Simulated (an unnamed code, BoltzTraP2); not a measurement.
# Band extrema and thermoelectric coefficients of RbBr

Aim: where do the bands of RbBr have their extrema, how heavy are electrons and holes, and what Seebeck coefficient follows?

Main program and level: unnamed code; DFT LDA, scalar-relativistic, plane waves, PAW.

## (1) Set-up

It takes space group Pm-3m (No. 221, cubic). The conventional cell has a = 4.126 Å, b = 4.126 Å, c = 4.126 Å, α = 90.00°, β = 90.00°, γ = 90.00°. Nearest to Rb lie 8 Br at 3.57 Å. Nearest to Br lie 8 Rb at 3.57 Å. Farther neighbours and most contacts between anions are not listed.

Structure file:

```cif
data_structure
_symmetry_space_group_name_H-M 'Pm-3m'
_symmetry_Int_Tables_number 221
_cell_length_a 4.1261
_cell_length_b 4.1261
_cell_length_c 4.1261
_cell_angle_alpha 90.000
_cell_angle_beta 90.000
_cell_angle_gamma 90.000
_cell_volume 70.24
loop_
_atom_site_label
_atom_site_type_symbol
_atom_site_symmetry_multiplicity
_atom_site_Wyckoff_symbol
_atom_site_fract_x
_atom_site_fract_y
_atom_site_fract_z
_atom_site_occupancy
Rb1 Rb 1 a 0.00000 0.00000 0.00000 1
Br1 Br 1 b 0.50000 0.50000 0.50000 1
```

## (2) A first look on a coarse mesh

A coarse mesh with broad smearing shows cheaply whether there is a gap and how far the cell is from rest. The later settings follow from it.

input.yaml

```yaml
crystal:
  lattice:
    - [4.126077, 0.0, 0.0]
    - [0.0, 4.126077, 0.0]
    - [0.0, 0.0, 4.126077]
  atoms:
    - { symbol: Rb, position: [0.0, 0.0, 0.0] }
    - { symbol: Br, position: [0.5, 0.5, 0.5] }
kpoints:
  mp_grid: { grid: [4, 4, 4] }
hamiltonian:
  xc: lda
scf:
  occupations: { method: gaussian, width: 0.1 }
output:
  forces: true
  stress: true
  eigenvalues: true
```

Launch:

```
> dft run input.yaml --threads 2 --pin off --max-ram 5120MiB --backend cpu --events-out ev --progress --plain --runs-dir out
```

Numbers of over 12 decimals in the logs are rounded to 6 here.

The program printed:

```text
Engine: dft, aarch64-unknown-linux-gnu
Pseudopotentials: kind: paw
Pseudopotential: Rb, paw, valence charge 9, recommended cutoff 420 eV (normal), Rb.paw
Pseudopotential: Br, paw, valence charge 7, recommended cutoff 420 eV (normal), Br.paw
Functional definition: SPW92
  exchange = slater_x
  correlation = pw_c
Crystal: 2 atoms, lattice volume = 70.244 Å³
Basis set: ecut = 420 eV, 1357 PW (Γ)
Bands: 12, of which v1, the nominal top of the filled ones, is band 8 counted from 1 (7 counted from 0)
Symmetry: 48 space group operations
Space group: Pm-3m (ITA 221), of the structure as read, at distance tolerance 4.1e-5 Å
k-points: 10 of 64
Non-local potential: Rb, projectors of the file, l = 0: 3, l = 1: 2, l = 2: 2
Non-local potential: Br, projectors of the file, l = 0: 2, l = 1: 2, l = 2: 2
PAW form: soft (Blöchl's): semilocal exchange-correlation on the pseudo side does not see the compensation charge
PAW frozen core: Rb, regenerated for the run's functional, and the local potential with it (the file was generated under x = pbe(κ = 0.804, μ = 0.219515), c = pbe(β = 0.066725))
PAW frozen core: Br, regenerated for the run's functional, and the local potential with it (the file was generated under x = pbe(κ = 0.804, μ = 0.219515), c = pbe(β = 0.066725))
PAW one-centre angular grid: Rb, 110 points (default); XC on 64 Gauss nodes
PAW one-centre angular grid: Br, 110 points (default); XC on 64 Gauss nodes
Initial density: superposition of atomic densities (neutral atoms: chi_scale 0, normalization atom), corrected by the library's trained network
Initial wavefunctions: pseudopotential atomic-orbital guess
Functional: x = slater, c = lda
SCF iter   1: F=—  HF=-5868.071900 eV  |F-HF|=—  |Δ(HF+E_count)|=         —  Δρ=4.31e-3  dr2=8.77e-3  ethr=1.77e-3  ⟨swp⟩=7.7  Hψ=835  notcnv=0
preconditioner: auto → none  [insulator: Δε(μ)=3.619 eV  Ē_g=13.148 eV  σ=0.100 eV  W_gap=1.00  n_scr=6 (ndim 8)  ℏωp=16.6 eV  f_vac=0.000  D(μ)=0.00/eV (n_scr^D=0)  ε∞_Penn≈2.6]
SCF iter   2: F=—  HF=-5868.070130 eV  |F-HF|=—  |Δ(HF+E_count)|=   1.77e-3  Δρ=2.10e-3  dr2=1.64e-3  ethr=5.48e-5  ⟨swp⟩=2.2  Hψ=242  notcnv=0
SCF iter   3: F=—  HF=-5868.069912 eV  |F-HF|=—  |Δ(HF+E_count)|=   2.18e-4  Δρ=2.85e-4  dr2=7.52e-5  ethr=1.03e-5  ⟨swp⟩=1.2  Hψ=128  notcnv=0
SCF iter   4: F=—  HF=-5868.069891 eV  |F-HF|=—  |Δ(HF+E_count)|=   2.07e-5  Δρ=4.23e-5  dr2=1.03e-6  ethr=4.70e-7  ⟨swp⟩=2.4  Hψ=180  notcnv=0
iter 5 did not close the SCF: its close was put off for the readings that it lacked (scf_convergence_deferred on its scf_iter line)
SCF iter   5: F=-5868.069891 eV  HF=-5868.069891 eV  |F-HF|=2.71e-8  |Δ(HF+E_count)|=   2.18e-7  Δρ=1.05e-5  dr2=4.84e-8  ethr=6.42e-9  ⟨swp⟩=2.1  Hψ=196  notcnv=0
SCF iter   6: F=-5868.069891 eV  HF=-5868.069891 eV  |F-HF|=6.60e-9  |Δ(HF+E_count)|=   8.27e-9  Δρ=2.95e-6  dr2=1.02e-8  ethr=3.03e-10  ⟨swp⟩=3.9  Hψ=623  notcnv=0
SCF 1 converged in 6 iterations: F = -5868.069891 eV  dr2 = 1.02e-8
  greatest PAW one-centre occupation: 0.973 electrons in one spin orbital (limit 2), on the Rb atom at site 0 (counted from 0), in its partial waves of l = 0
SCF converged after 6 iterations
Free energy (F): -5868.069891 eV
Harris-Foulkes:  -5868.069891 eV  (|F-HF|=6.60e-9)
Internal energy: -5868.069891 eV  (E = F + TS)
E sigma→0 (E₀):  -5868.069891 eV
Fermi energy:    4.287300 eV
--- Per-component energies (eV) ---
  E_band       = -95.352253
  E_kinetic    = 327.062876
  E_local      = -721.560057  (includes V_loc(G=0)·N_el)
  E_nonlocal   = 248.909374
  E_hartree    = 172.128418
  E_xc         = -390.921879
  E_vxc        = -242.061621  (∫ρ·V_xc dr)
  E_paw        = -4684.224481  (= ΣΔE_a)
  E_vpaw       = -51.960516  (= ΣTr[D̂ρ^β])
  E_aug_tail   = -0.000002  (compensation charges beyond the density's cutoff)
  E_ewald      = -819.941911
  E_core_change = 0.477770  (= ΣΔE_core)
  E_smearing   = -0.000000  (= −TS)
  E_closure    = 0.000000  (closes the sum)
  Σ components = -5868.069891   (vs F -5868.069891, Δ=0.00e0)
--- Forces (eV/Å), atoms counted from 1 ---
  atom   1  Rb    -0.00000000     0.00000000    -0.00000000
  atom   2  Br     0.00000000    -0.00000000    -0.00000000
  max |Σ_I F_I| component: 1.28e-30 eV/Å
--- Stress (GPa, compression-positive) ---
       -1.950587       0.000000       0.000000
        0.000000      -1.950587       0.000000
        0.000000       0.000000      -1.950587
  P = ⅓ Tr σ = -1.9506 GPa (-19.506 kbar)
--- Band table (eV; the first three rows and the last of 10) ---
  k-point 0: bands = [... 4 lower, -6.5552, 2.2925, 2.2925, 2.2925, 6.1214, 7.7637, 7.7637, 12.2682]
  k-point 1: bands = [... 4 lower, -6.5300, 1.3337, 2.2539, 2.2539, 7.4509, 8.2240, 8.9817, 12.0317]
  k-point 2: bands = [... 4 lower, -6.5045, 0.6500, 2.2126, 2.2126, 9.0641, 9.2198, 9.7868, 10.9247]
  k-point 9: bands = [... 4 lower, -6.7941, 1.0667, 1.0667, 1.0667, 10.3936, 10.3936, 10.3936, 11.6227]
```

Run time: 0.37 s. Hardware: 2 threads of Arm Neoverse V2, shared host; peak memory 0.26 GiB; 0.64 s of CPU time.

A gap read on the k-mesh alone can miss the band edges.

Numbers from this step:

```
free energy                         : -5868.0699 eV
pressure                            : -1.951 GPa
energy per atom                     : -2934.0349 eV
volume per atom                     : 35.12 Å³
VBM k                               : 0, -0.5, -0.5
CBM k                               : 0, 0, 0
gap on the ground-state mesh        : 3.671 eV
direct gap on the ground-state mesh : 3.829 eV
```

The cell starts stretched (-2.0 GPa), and the mesh shows a gap of 3.67 eV.

## (3) Relaxation

Band edges move by tens of meV for each per cent of volume, so cell and ions are relaxed before anything is read from the bands.

input.yaml, the sections that differ from step 2:

```yaml
kpoints:
  mp_grid: { grid: [6, 6, 6] }
scf:
  occupations: { method: gaussian, width: 0.02 }
output:
  forces: true
  stress: true
  eigenvalues: true
  write_density: true
  write_potential: true
  elf: true
  volumetric_format: npy
relax:
  adjacent_minimum: "off"
  f_tol: 0.005
  max_steps: 80
  cell: { stress_tol: 0.05 }
# crystal, hamiltonian: as in step 2
```

The program printed:

```text
[...]
Crystal: 2 atoms, lattice volume = 70.244 Å³
Basis set: ecut = 420 eV, 1357 PW (Γ)
Bands: 12, of which v1, the nominal top of the filled ones, is band 8 counted from 1 (7 counted from 0)
Symmetry: 48 space group operations
[...]
k-points: 20 of 216
[...]
SCF iter   1: F=—  HF=-5868.075007 eV  |F-HF|=—  |Δ(HF+E_count)|=         —  Δρ=4.37e-3  dr2=9.91e-3  ethr=1.77e-3  ⟨swp⟩=8.6  Hψ=1721  notcnv=0
[...]
SCF iter   6: F=-5868.073111 eV  HF=-5868.073111 eV  |F-HF|=3.55e-10  |Δ(HF+E_count)|=  7.35e-10  Δρ=9.05e-7  dr2=5.06e-10  ethr=1.36e-10  ⟨swp⟩=7.2  Hψ=1562  notcnv=0
SCF 1 converged in 6 iterations: F = -5868.073111 eV  dr2 = 5.06e-10
[...]
relax step   1: F+E_penalty+E_count = -5868.07311062 eV  Δ(F+E_penalty+E_count) = +0.000e0 eV  max|allowed force component| = 5.588e-31 eV/Å  Δτ_max = 0.0000 Å  P = -1.974 GPa  Ω = 70.244 Å³  (6 SCF iters, dr2 threshold 1.00e-7 eV, accepted)
Crystal: 2 atoms, lattice volume = 66.763 Å³
Basis set: ecut = 420 eV, 1309 PW (Γ)
[...]
iter 1 solved again at ethr=7.40e-6 eV; its pass at ethr=3.10e-3 eV (dr2=1.18e-3 eV) is discarded
[...]
SCF iter   5: F=-5868.109183 eV  HF=-5868.109183 eV  |F-HF|=2.80e-8  |Δ(HF+E_count)|=   8.40e-7  Δρ=1.22e-5  dr2=8.76e-8  ethr=1.25e-9  ⟨swp⟩=8.9  Hψ=2005  notcnv=0
SCF 2 converged in 5 iterations: F = -5868.109183 eV  dr2 = 8.76e-8
relax step   2: F+E_penalty+E_count = -5868.10918283 eV  Δ(F+E_penalty+E_count) = -3.607e-2 eV  max|allowed force component| = 2.136e-31 eV/Å  Δτ_max = 0.0000 Å  P = -1.278 GPa  Ω = 66.763 Å³  energy of the carried Pulay correction = +3.028e-4 eV  (5 SCF iters, dr2 threshold 2.00e-7 eV, accepted)
Crystal: 2 atoms, lattice volume = 61.208 Å³
Basis set: ecut = 420 eV, 1213 PW (Γ)
[...]
SCF iter   5: F=-5868.126323 eV  HF=-5868.126323 eV  |F-HF|=7.89e-9  |Δ(HF+E_count)|=   2.92e-8  Δρ=7.39e-6  dr2=1.48e-8  ethr=1.25e-9  ⟨swp⟩=11.8  Hψ=1960  notcnv=0
SCF 3 converged in 5 iterations: F = -5868.126323 eV  dr2 = 1.48e-8
relax step   3: F+E_penalty+E_count = -5868.12632321 eV  Δ(F+E_penalty+E_count) = -1.714e-2 eV  max|allowed force component| = 1.196e-30 eV/Å  Δτ_max = 0.0000 Å  P = +0.477 GPa  Ω = 61.208 Å³  energy of the carried Pulay correction = +8.194e-4 eV  (5 SCF iters, dr2 threshold 2.00e-7 eV, accepted)
[...]
relax step   4: F+E_penalty+E_count = -5868.12795699 eV  Δ(F+E_penalty+E_count) = -1.634e-3 eV  max|allowed force component| = 1.344e-30 eV/Å  Δτ_max = 0.0000 Å  P = -0.064 GPa  Ω = 62.625 Å³  energy of the carried Pulay correction = +6.835e-4 eV  (4 SCF iters, dr2 threshold 2.00e-7 eV, accepted)
[...]
relax step   5: F+E_penalty+E_count = -5868.12800961 eV  Δ(F+E_penalty+E_count) = -5.263e-5 eV  max|allowed force component| = 8.094e-31 eV/Å  Δτ_max = 0.0000 Å  P = -0.003 GPa  Ω = 62.453 Å³  energy of the carried Pulay correction = +6.999e-4 eV  (4 SCF iters, dr2 threshold 1.04e-8 eV, accepted)
[...]
SCF iter   5: F=-5868.127287 eV  HF=-5868.127287 eV  |F-HF|=6.37e-12  |Δ(HF+E_count)|=  1.46e-11  Δρ=2.14e-7  dr2=1.17e-11  ethr=1.00e-12  ⟨swp⟩=7.3  Hψ=1254  notcnv=0
SCF 6 converged in 5 iterations: F = -5868.127287 eV  dr2 = 1.17e-11
relax step   6: F+E_penalty+E_count = -5868.12728684 eV  Δ(F+E_penalty+E_count) = +7.228e-4 eV  max|allowed force component| = 3.616e-31 eV/Å  Δτ_max = 0.0000 Å  P = -0.003 GPa  Ω = 62.453 Å³  stress off target by 2.78e-3 GPa  SCF on the basis re-selected at this cell (its energy is not comparable with the rows above)  (5 SCF iters)
basis re-selected at this cell: Δ(F+E_penalty+E_count) = +7.228e-4 eV, ΔP = -0.000 GPa vs the last step (what re-selecting the basis moved, of the pressure what is left beyond the Pulay correction that the steps carried, after the strain that the cell walked since its last selection, with what the two solves' SCF thresholds leave and, on support functions, any second-order correction that the steps lacked; it is no measure of the basis error at this ecutwfc). The dense FFT grid was sized anew with the basis: this SCF ran on 27×27×27 points, the steps before it on 30×30×30, so part of this shift can come from that change (see relax.cell in the input reference). [rest of the remark cut]
SCF converged after 5 iterations
Free energy (F): -5868.127287 eV
[...]
Internal energy: -5868.127287 eV  (E = F + TS)
E sigma→0 (E₀):  -5868.127287 eV
Fermi energy:    5.539618 eV
[...]
--- Stress (GPa, compression-positive) ---
       -0.002775      -0.000000      -0.000000
       -0.000000      -0.002775       0.000000
       -0.000000       0.000000      -0.002775
  P = ⅓ Tr σ = -0.0028 GPa (-0.028 kbar)
--- Band table (eV; the first three rows and the last of 20) ---
  k-point 0: bands = [... 4 lower, -5.3607, 3.3292, 3.3292, 3.3292, 7.5954, 8.6333, 8.6333, 13.6230]
  k-point 1: bands = [... 4 lower, -5.3411, 2.6821, 3.2934, 3.2934, 8.3503, 8.8629, 9.3855, 13.4693]
  k-point 2: bands = [... 4 lower, -5.3015, 1.7388, 3.2184, 3.2184, 9.5063, 9.8030, 10.9264, 13.0148]
  k-point 19: bands = [... 4 lower, -5.6881, 1.7815, 1.7815, 1.7815, 11.8743, 11.8743, 11.8743, 13.2702]
--- Relaxed structure (5 steps of the walk, 5 accepted, 1 SCFs on fresh bases) ---
  F+E_penalty+E_count = -5868.12728684 eV   max|allowed force component| = 3.616e-31 eV/Å   (the final SCF, on the basis selected at the relaxed cell)
  cell:  # Å, volume = 62.4531 Å³
    - [3.967509, 0, 0]
    - [0, 3.967509, 0]
    - [0, 0.0, 3.967509]
  atoms:
    - { symbol: Rb, position: [0, 0, 0] }
    - { symbol: Br, position: [0.5, 0.5, 0.5] }
```

It took 3.2 s on 2 threads; peak memory 0.3 GiB.

Relaxation path:

| step | energy less that of the first step (eV) | largest force component (eV/Å) | pressure (GPa) | volume (Å³) |
| --- | --- | --- | --- | --- |
| 1 | 0.0000 | 0.0000 | -1.97 | 70.24 |
| 2 | -0.0361 | 0.0000 | -1.28 | 66.76 |
| 3 | -0.0532 | 0.0000 | 0.48 | 61.21 |
| 4 | -0.0548 | 0.0000 | -0.06 | 62.63 |
| 5 | -0.0549 | 0.0000 | 0.00 | 62.45 |
| 6* | -0.0542 | 0.0000 | 0.00 | 62.45 |

Relaxation steps marked * repeat the geometry before them on a plane-wave basis chosen anew for their cell, so energy and pressure can jump there.

The run keeps the 48 symmetry operations that it works with, so distortions that break them were not tested.

| conventional cell, symmetrised | before | after | change |
| --- | --- | --- | --- |
| a (Å) | 4.126 | 3.968 | -3.8 % |
| b (Å) | 4.126 | 3.968 | -3.8 % |
| c (Å) | 4.126 | 3.968 | -3.8 % |
| volume (Å³/atom) | 35.12 | 31.23 | -11.1 % |

The relaxed structure:

```
Rb Br
1.0
     3.96751    0.00000    0.00000
     0.00000    3.96751    0.00000
     0.00000    0.00000    3.96751
Rb Br
1 1
Direct
  0.00000 0.00000 0.00000
  0.50000 0.50000 0.50000
```

This step gave:

```yaml
free_energy: -5868.1273 eV
pressure: -0.002775 GPa
energy_per_atom: -2934.0636 eV
volume_per_atom: 31.23 Å³
gap_on_the_ground_state_mesh: 4.112 eV
direct_gap_on_the_ground_state_mesh: 4.266 eV
```

ELF in the ac plane at fractional y = 0.500, with atoms of Br within 0.2 Å of it. It is the smooth field of the valence electrons, not physical close to the nuclei.

Ten even steps from '0' (0.00) to '9' (0.87), each cell a mean:
```
00001112110000
00023566653100
00257899987410
01479999999730
02699965799851
02799610289951
02799500179961
02699842599851
01589999999741
00368999998520
00135778765200
00001233221000
00000000000000
```
Columns run along a (4.0 Å), rows up along c (4.0 Å). Atoms in or near the plane, at fractional coordinates: Br at (0.50, 0.50).

Electrostatic potential energy in the ac plane at fractional y = 0.500, with atoms of Br within 0.2 Å of it. With pseudopotentials it is smooth inside the atoms' cores, unlike the true potential.

Values in eV, 13 rows by 14 columns, each cell a mean:
```
  7   8   8   9   9   9  10  10  10   9   9   8   8   8
  8   8   8   9   9   9   9   9   9   9   9   9   8   8
  8   9   9   9   8   6   4   4   5   7   8   9   9   9
  9   9   9   8   4  -4 -14 -19 -12   0   6   8   9   9
  9   9   8   6  -4 -32 -54 -60 -50 -22   0   7   9   9
 10   9   8   4 -16 -54 -68 -69 -67 -43  -8   5   9  10
 10   9   8   3 -19 -58 -69 -70 -69 -47 -10   5   9  10
 10   9   8   5  -9 -42 -61 -66 -58 -30  -3   6   9   9
  9   9   9   7   2 -12 -29 -35 -25  -6   4   8   9   9
  9   9   9   8   7   4   1   0   2   5   7   8   9   9
  8   8   8   9   9   8   8   7   8   8   9   9   8   8
  8   8   8   9   9   9   9   9   9   9   9   8   8   8
  7   8   8   9   9   9  10  10  10   9   9   8   8   7
```
Columns run along a (4.0 Å; values clipped at the 3rd and 97th percentile), rows up along c (4.0 Å). Atoms in or near the plane, at fractional coordinates: Br at (0.50, 0.50).

Valence density in the ac plane at fractional y = 0.500, with atoms of Br within 0.2 Å of it. It is the smooth field of the valence electrons, not physical close to the nuclei.

Values in e/Å³, 13 rows by 14 columns, each cell a mean:
```
0.0 0.0 0.0 0.0 0.0 0.1 0.1 0.1 0.1 0.1 0.0 0.0 0.0 0.0
0.0 0.0 0.0 0.1 0.1 0.1 0.1 0.1 0.1 0.1 0.1 0.0 0.0 0.0
0.0 0.0 0.1 0.1 0.2 0.3 0.4 0.4 0.4 0.3 0.2 0.1 0.0 0.0
0.0 0.0 0.1 0.2 0.4 0.7 0.9 0.9 0.8 0.6 0.3 0.2 0.1 0.0
0.0 0.1 0.1 0.3 0.7 1.1 1.1 1.0 1.1 1.0 0.6 0.3 0.1 0.1
0.0 0.1 0.2 0.4 0.9 1.1 0.7 0.4 0.8 1.1 0.8 0.3 0.1 0.1
0.0 0.1 0.2 0.5 0.9 1.1 0.5 0.2 0.7 1.1 0.8 0.4 0.1 0.1
0.0 0.1 0.2 0.4 0.8 1.1 1.0 0.8 1.0 1.0 0.6 0.3 0.1 0.1
0.0 0.1 0.1 0.2 0.5 0.8 1.0 1.1 1.0 0.7 0.4 0.2 0.1 0.0
0.0 0.0 0.1 0.1 0.2 0.4 0.5 0.6 0.5 0.3 0.2 0.1 0.1 0.0
0.0 0.0 0.0 0.1 0.1 0.2 0.2 0.2 0.2 0.1 0.1 0.1 0.0 0.0
0.0 0.0 0.0 0.0 0.0 0.1 0.1 0.1 0.1 0.1 0.0 0.0 0.0 0.0
0.0 0.0 0.0 0.0 0.0 0.0 0.0 0.0 0.0 0.0 0.0 0.0 0.0 0.0
```
Columns run along a (4.0 Å), rows up along c (4.0 Å). Atoms in or near the plane, at fractional coordinates: Br at (0.50, 0.50).

## (4) Relaxing the structure

This relaxation starts from the cell in which the run before ended, with a plane-wave basis chosen for that cell.

input.yaml, the sections that differ from step 3:

```yaml
crystal:
  lattice:
    - [3.9675089043, 0.0, 0.0]
    - [0.0, 3.9675089043, 0.0]
    - [0.0, 0.0, 3.9675089043]
  atoms:
    - { symbol: Rb, position: [0.0, 0.0, 0.0] }
    - { symbol: Br, position: [0.5, 0.5, 0.5] }
output:
  forces: true
  stress: true
  eigenvalues: true
# kpoints, hamiltonian, scf, relax: as in step 3
```

The program printed:

```text
[...]
Crystal: 2 atoms, lattice volume = 62.453 Å³
Basis set: ecut = 420 eV, 1213 PW (Γ)
Bands: 12, of which v1, the nominal top of the filled ones, is band 8 counted from 1 (7 counted from 0)
Symmetry: 48 space group operations
[...]
k-points: 20 of 216
[...]
k-point 19: bands = [... 4 lower, -5.6881, 1.7815, 1.7815, 1.7815, 11.8743, 11.8743, 11.8743, 13.2702]
--- Relaxed structure (1 steps of the walk, 1 accepted, 1 SCFs on fresh bases) ---
[...]
cell:  # Å, volume = 62.4531 Å³
    - [3.9675089043, 0.0, 0.0]
    - [0.0, 3.9675089043, 0.0]
    - [0.0, 0.0, 3.9675089043]
  atoms:
    - { symbol: Rb, position: [0.0, 0.0, 0.0] }
    - { symbol: Br, position: [0.500000, 0.500000, 0.500000] }
[key lines of the parts left out:]
SCF converged after 4 iterations
Free energy (F): -5868.127287 eV
Fermi energy:    5.539619 eV
P = ⅓ Tr σ = -0.0028 GPa (-0.028 kbar)
```

The job ended after 1.1 s (2 threads; peak memory 0.28 GiB; 2 s of CPU time).

Little changed from the start: no atom moved by 0.005 Å and no cell edge by 0.1 %.

Numbers from this step:

| Property | Result |
| --- | --- |
| pressure | -0.002777 GPa |

## (5) Tight relaxation

The runs that follow take small differences, which need a base closer to rest than an ordinary relaxation gives.

input.yaml, the sections that differ from step 4:

```yaml
scf:
  occupations: { method: fixed }
relax:
  adjacent_minimum: "off"
  f_tol: 0.001
  max_steps: 60
  cell: { stress_tol: 0.01 }
# crystal, kpoints, hamiltonian, output: as in step 4
```

The program printed:

```text
[...]
Crystal: 2 atoms, lattice volume = 62.453 Å³
Basis set: ecut = 420 eV, 1213 PW (Γ)
Bands: 12, of which v1, the nominal top of the filled ones, is band 8 counted from 1 (7 counted from 0)
Symmetry: 48 space group operations
[...]
k-points: 20 of 216
[...]
k-point 19: bands = [... 4 lower, -5.6881, 1.7815, 1.7815, 1.7815, 11.8743, 11.8743, 11.8743, 13.2702]
--- Relaxed structure (1 steps of the walk, 1 accepted, 1 SCFs on fresh bases) ---
[...]
cell:  # Å, volume = 62.4531 Å³
    - [3.9675089043, 0.0, 0.0]
    - [0.0, 3.9675089043, 0.0]
    - [0.0, 0.0, 3.9675089043]
  atoms:
    - { symbol: Rb, position: [0.0, 0.0, 0.0] }
    - { symbol: Br, position: [0.500000, 0.500000, 0.500000] }
[key lines of the parts left out:]
SCF converged after 5 iterations
Free energy (F): -5868.127287 eV
Fermi energy:    3.483729 eV
P = ⅓ Tr σ = -0.0028 GPa (-0.028 kbar)
```

It took 1.1 s on 2 threads; peak memory 0.28 GiB; 2 s of CPU time.

Little changed from the start: no atom moved by 0.005 Å and no cell edge by 0.1 %.

This step gave:

- pressure: -0.002774 GPa

(Part 1 of 3 ends here.)

[Launcher and loader lines and one remark on files are left out of these logs.]

[Logs are printed without paths, hosts, clocks, repeated set-up lines and the standing remarks that a program may print on its own settings, such as how far it seeks lower states.]

[Hosts, paths, dates, database ids (printed as entryN), source tags and the programs' standing remarks are cut or masked in the printed files.]
